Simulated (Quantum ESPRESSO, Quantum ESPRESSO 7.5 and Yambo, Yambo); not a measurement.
# SnTe (Fm-3m): G0W0 with Yambo, start to end

Wanted: ground state, empty states, screening and self-energy for SnTe (Fm-3m).

Method: PBE and many-body steps on it, plane waves, in Quantum ESPRESSO 7.5 and Yambo 5.3.0.

Report form: the programs' logs are mostly left out.

The database entry behind the starting cell differs from later determinations by our own check (about 0.3 % short), so it need not match the best structure at ambient conditions.

## (1) The structure

The structure is cubic, space group Fm-3m (No. 225). Conventional cell: a = 6.302 Å, b = 6.302 Å, c = 6.302 Å, α = 90.00°, β = 90.00°, γ = 90.00°. Nearest to Sn lie 6 Te at 3.15 Å. Te has 6 Sn at 3.15 Å nearest. Farther neighbours and most contacts between anions are not listed.

The cell and positions come from the Crystallography Open Database and are kept as given unless a step says otherwise.

## (2) Ground state

This step: Quantum ESPRESSO 7.5; DFT, PBE with spin-orbit coupling, plane waves, norm-conserving pseudopotentials.

The ground-state density comes first.

The input, pw.in:

```
&control
  calculation = 'scf'
  prefix = 'x'
  outdir = 'o'
  pseudo_dir = 'pseudo'
/
&system
  ibrav = 0
  nat = 2
  ntyp = 2
  ecutwfc = 88.0
  nbnd = 56
  force_symmorphic = .true.
  noncolin = .true.
  lspinorb = .true.
/
&electrons
  conv_thr = 1e-10
  electron_maxstep = 80
  mixing_beta = 0.5
/
ATOMIC_SPECIES
  Sn 118.71 Sn.upf
  Te 127.6 Te.upf
CELL_PARAMETERS angstrom
  -0.0000000000 3.1508500000 3.1508500000
  3.1508500000 -0.0000000000 3.1508500000
  3.1508500000 3.1508500000 -0.0000000000
ATOMIC_POSITIONS crystal
  Sn 0.0000000000 0.0000000000 0.0000000000
  Te 0.5000000000 0.5000000000 0.5000000000
K_POINTS automatic
  6 6 6 0 0 0
```

Run with:

```bash
$ OMP_NUM_THREADS=1 mpirun -n 4 pw.x -nk 4 -in pw.in > pw.out
```

The job ended after 69 s (4 MPI ranks of Arm Neoverse V1, shared host; peak memory 0.79 GiB; 4.6 min of CPU time).

This step gave:

```yaml
total_energy: -13678.4573 eV
gap: 0.2639 eV
k_of_the_valence_top: 0, 0, -0.5
k_of_the_conduction_bottom: 0, 0, -0.5
least_direct_gap: 0.2639 eV
```

The gap is direct, at (0.000, 0.000, -0.500).

## (3) Bands along the symmetry lines

The cheap functional maps the bands first; the places of the edges decide which points the dearer methods must see.

The input, pw.in:

```
&control
  calculation = 'bands'
  prefix = 'x'
  outdir = 'o'
  pseudo_dir = 'pseudo'
/
&system
  ibrav = 0
  nat = 2
  ntyp = 2
  ecutwfc = 88.0
  nbnd = 58
  force_symmorphic = .true.
  noncolin = .true.
  lspinorb = .true.
/
&electrons
  conv_thr = 1e-9
  electron_maxstep = 80
  diago_full_acc = .true.
  diago_thr_init = 5e-6
/
ATOMIC_SPECIES
  Sn 118.71 Sn.upf
  Te 127.6 Te.upf
CELL_PARAMETERS angstrom
  -0.0000000000 3.1508500000 3.1508500000
  3.1508500000 -0.0000000000 3.1508500000
  3.1508500000 3.1508500000 -0.0000000000
ATOMIC_POSITIONS crystal
  Sn 0.0000000000 0.0000000000 0.0000000000
  Te 0.5000000000 0.5000000000 0.5000000000
K_POINTS crystal
  50
  0.00000000 0.00000000 0.00000000 1
  0.06250000 0.00000000 0.06250000 1
  0.12500000 0.00000000 0.12500000 1
  0.18750000 0.00000000 0.18750000 1
  0.25000000 0.00000000 0.25000000 1
  0.31250000 0.00000000 0.31250000 1
  0.37500000 0.00000000 0.37500000 1
  0.43750000 0.00000000 0.43750000 1
  0.50000000 0.00000000 0.50000000 1
  0.51562500 0.03125000 0.51562500 1
  0.53125000 0.06250000 0.53125000 1
  0.54687500 0.09375000 0.54687500 1
  0.56250000 0.12500000 0.56250000 1
  0.57812500 0.15625000 0.57812500 1
  0.59375000 0.18750000 0.59375000 1
  0.60937500 0.21875000 0.60937500 1
  0.62500000 0.25000000 0.62500000 1
  0.37500000 0.37500000 0.75000000 1
  0.32812500 0.32812500 0.65625000 1
  0.28125000 0.28125000 0.56250000 1
  0.23437500 0.23437500 0.46875000 1
  0.18750000 0.18750000 0.37500000 1
  0.14062500 0.14062500 0.28125000 1
  0.09375000 0.09375000 0.18750000 1
  0.04687500 0.04687500 0.09375000 1
  0.00000000 0.00000000 0.00000000 1
  0.06250000 0.06250000 0.06250000 1
  0.12500000 0.12500000 0.12500000 1
  0.18750000 0.18750000 0.18750000 1
  0.25000000 0.25000000 0.25000000 1
  0.31250000 0.31250000 0.31250000 1
  0.37500000 0.37500000 0.37500000 1
  0.43750000 0.43750000 0.43750000 1
  0.50000000 0.50000000 0.50000000 1
  0.50000000 0.46875000 0.53125000 1
  0.50000000 0.43750000 0.56250000 1
  0.50000000 0.40625000 0.59375000 1
  0.50000000 0.37500000 0.62500000 1
  0.50000000 0.34375000 0.65625000 1
  0.50000000 0.31250000 0.68750000 1
  0.50000000 0.28125000 0.71875000 1
  0.50000000 0.25000000 0.75000000 1
  0.50000000 0.21875000 0.71875000 1
  0.50000000 0.18750000 0.68750000 1
  0.50000000 0.15625000 0.65625000 1
  0.50000000 0.12500000 0.62500000 1
  0.50000000 0.09375000 0.59375000 1
  0.50000000 0.06250000 0.56250000 1
  0.50000000 0.03125000 0.53125000 1
  0.50000000 0.00000000 0.50000000 1
```

It took 45 s on 4 MPI ranks; peak memory 0.53 GiB.

This step gave:

```yaml
gap: 0.2638 eV
k_of_the_valence_top: 0.5, 0.5, 0.5
k_of_the_conduction_bottom: 0.5, 0.5, 0.5
least_direct_gap: 0.2638 eV
```

The gap is 0.264 eV, as in the run before at this level.

The electronic bands at the labelled points (eV, zero at the top of the highest filled band):

```csv
point,band 43,band 44,band 45,band 46,band 47,band 48,band 49,band 50
Γ,-1.76,-1.76,-1.76,-1.76,2.90,2.90,3.75,3.75
halfway,-2.71,-2.71,-1.92,-1.92,2.16,2.16,3.13,3.13
X,-3.86,-3.86,-3.42,-3.42,2.30,2.30,4.66,4.66
halfway,-3.65,-3.65,-3.17,-3.17,2.69,2.69,4.15,4.15
U,-3.21,-3.21,-2.54,-2.54,2.92,2.92,3.39,3.39
jump to K,-3.21,-3.21,-2.54,-2.54,2.92,2.92,3.39,3.39
halfway,-1.54,-1.54,-0.13,-0.13,0.57,0.57,0.94,0.94
Γ,-1.76,-1.76,-1.76,-1.76,2.90,2.90,3.75,3.75
halfway,-1.67,-1.67,-0.77,-0.77,1.32,1.32,1.88,1.88
L,-1.44,-1.44,0.00,0.00,0.26,0.26,0.43,0.43
halfway,-3.27,-3.27,-0.83,-0.83,0.61,0.61,3.04,3.04
W,-4.65,-4.65,-0.72,-0.72,0.95,0.95,4.64,4.64
halfway,-4.04,-4.04,-2.45,-2.45,3.01,3.01,3.14,3.14
X,-3.86,-3.86,-3.42,-3.42,2.30,2.30,4.66,4.66
```

## (4) Empty states on the mesh, 4×4×4 mesh, 230 bands

The sums over transitions need many empty states on a uniform mesh; this step solves for them.

The input, pw.in:

```
&control
  calculation = 'nscf'
  prefix = 'x'
  outdir = 'o'
  pseudo_dir = 'pseudo'
/
&system
  ibrav = 0
  nat = 2
  ntyp = 2
  ecutwfc = 88.0
  nbnd = 230
  force_symmorphic = .true.
  noncolin = .true.
  lspinorb = .true.
/
&electrons
  conv_thr = 1e-9
  electron_maxstep = 80
  diago_full_acc = .true.
  diago_thr_init = 5e-6
/
ATOMIC_SPECIES
  Sn 118.71 Sn.upf
  Te 127.6 Te.upf
CELL_PARAMETERS angstrom
  -0.0000000000 3.1508500000 3.1508500000
  3.1508500000 -0.0000000000 3.1508500000
  3.1508500000 3.1508500000 -0.0000000000
ATOMIC_POSITIONS crystal
  Sn 0.0000000000 0.0000000000 0.0000000000
  Te 0.5000000000 0.5000000000 0.5000000000
K_POINTS automatic
  4 4 4 0 0 0
```

The job ended after 73 s (4 MPI ranks; peak memory 1.2 GiB; 4.9 min of CPU time).

This step gave:

```yaml
gap: 0.2638 eV
k_of_the_valence_top: 0, 0, -0.5
k_of_the_conduction_bottom: 0, 0, -0.5
least_direct_gap: 0.2638 eV
k_points_computed: 8
lowest_point_of_the_top_converged_band_above_the_valence_top: 63.7488 eV
```

On this mesh the gap is 0.264 eV.

## (5) Conversion and set-up

This step: Yambo 5.3.0; conversion and set-up on PBE with spin-orbit coupling, plane waves, norm-conserving pseudopotentials.

The states are converted to the many-body program's format and the q mesh is built.

Run with:

```bash
$ (cd o/x.save; p2y > p2y.log; mv SAVE ../..); yambo > setup.log
```

## (6) Screening and self-energy, 4×4×4 mesh, 230 bands, screening to 149.7 eV

Now the one-shot GW correction: screening in the RPA, then the self-energy of the levels asked for.

This step: G0W0 on PBE with spin-orbit coupling, plane waves, norm-conserving pseudopotentials.

The input, gw1.in:

```
HF_and_locXC
gw0
dyson
ppa
em1d
rim_cut
RandQpts= 1000000
RandGvec= 1 RL
EXXRLvcs= 88 Ry
VXCRLvcs= 352 Ry
Chimod= "HARTREE"
% BndsRnXp
 1 | 230 |
%
NGsBlkXp= 11 Ry
% LongDrXp
 1 | 1 | 1 |
%
% GbndRnge
 1 | 230 |
%
DysSolver= "n"
ExtendOut
PPAPntXp= 27.21138 eV
% QPkrange
 3 | 3 | 43 | 50 |
 1 | 1 | 43 | 50 |
%
```

Run with:

```bash
$ OMP_NUM_THREADS=2 mpirun -n 2 yambo -F gw1.in -J gw1 -C gw1 > gw1.log
```

This step gave:

- G0W0 gap on the points computed: 0.3515 eV
- starting gap on the mesh: 0.2638 eV
- k of the valence top: 0, 0, -0.5
- k of the conduction bottom: 0, 0, -0.5
- least direct G0W0 gap on the computed points: 0.3515 eV
- Z at the valence top: 0.7911
- Z at the conduction bottom: 0.7873

The gap on the mesh goes from 0.26 eV to 0.35 eV, a correction of +0.09 eV.

Limits: finite bands, cutoff and mesh; coarse k mesh. v1 is the top filled band, c1 the lowest empty one. The levels before and after the correction (eV, zero at the valence-band top of each column):

```csv
,conduction bottom,valence top
Kohn-Sham,0.26,0.00
G0W0,0.35,0.00
```

```
                      level  energy (eV)
Kohn-Sham  (0 0 -0.5) v4-v3       -1.439
Kohn-Sham  (0 0 -0.5) v2-v1        0.000
Kohn-Sham  (0 0 -0.5) c1-c2        0.264
Kohn-Sham  (0 0 -0.5) c3-c4        0.426
     G0W0  (0 0 -0.5) v4-v3       -1.606
     G0W0  (0 0 -0.5) v2-v1        0.000
     G0W0  (0 0 -0.5) c1-c2        0.351
     G0W0  (0 0 -0.5) c3-c4        0.395
```

## (7) Where the time went

Times are wall times on the hardware named with each run, good to a factor of about two.

```csv
step,time,memory (GiB)
ground state,69 s,0.79
bands along the symmetry lines,45 s,0.53
empty states on the mesh,73 s,1.2
```

## (8) Results

| Item | Value |
| --- | --- |
| PBE gap | 0.26 eV, direct |
| G0W0 gap on the mesh | 0.35 eV |
| GW settings | 4×4×4 mesh, 230 bands, screening to 149.7 eV, Godby-Needs plasmon pole |
| known limits | not at the basis limit; coarse k mesh |

In words: G0W0 moves the gap on the mesh from 0.26 eV to 0.35 eV (+0.09 eV), with Z of 0.79 and 0.79 at the edges. Only 2 of the mesh's irreducible points were corrected, so a valley elsewhere could overtake. The dearest step here is «screening and self-energy». Bands and cutoff are finite, so the gap is not at the basis limit. The miss can reach some tenths of an eV and take either sign; the mesh is an error of its own. In the G0W0 run levels were corrected at 2 k points alone, so a gap called «on the mesh» is the least over those, and an edge elsewhere would be missed. The 4×4×4 mesh is coarse for this cell, which bears on the long-range parts of exchange and screening.

[Paths, hosts, dates, memory and timing lines, banners, echoed tables and standing remarks are left out of the program output.]

[Logs are printed without paths, hosts, clocks, repeated set-up lines and the standing remarks that a program may print on its own settings, such as how far it seeks lower states.]

[Runs of the session that timed out or met a known fault of the program may be left out.]

[Hosts, paths, dates, database ids (printed as entryN), source tags and the programs' standing remarks are cut or masked in the printed files.]
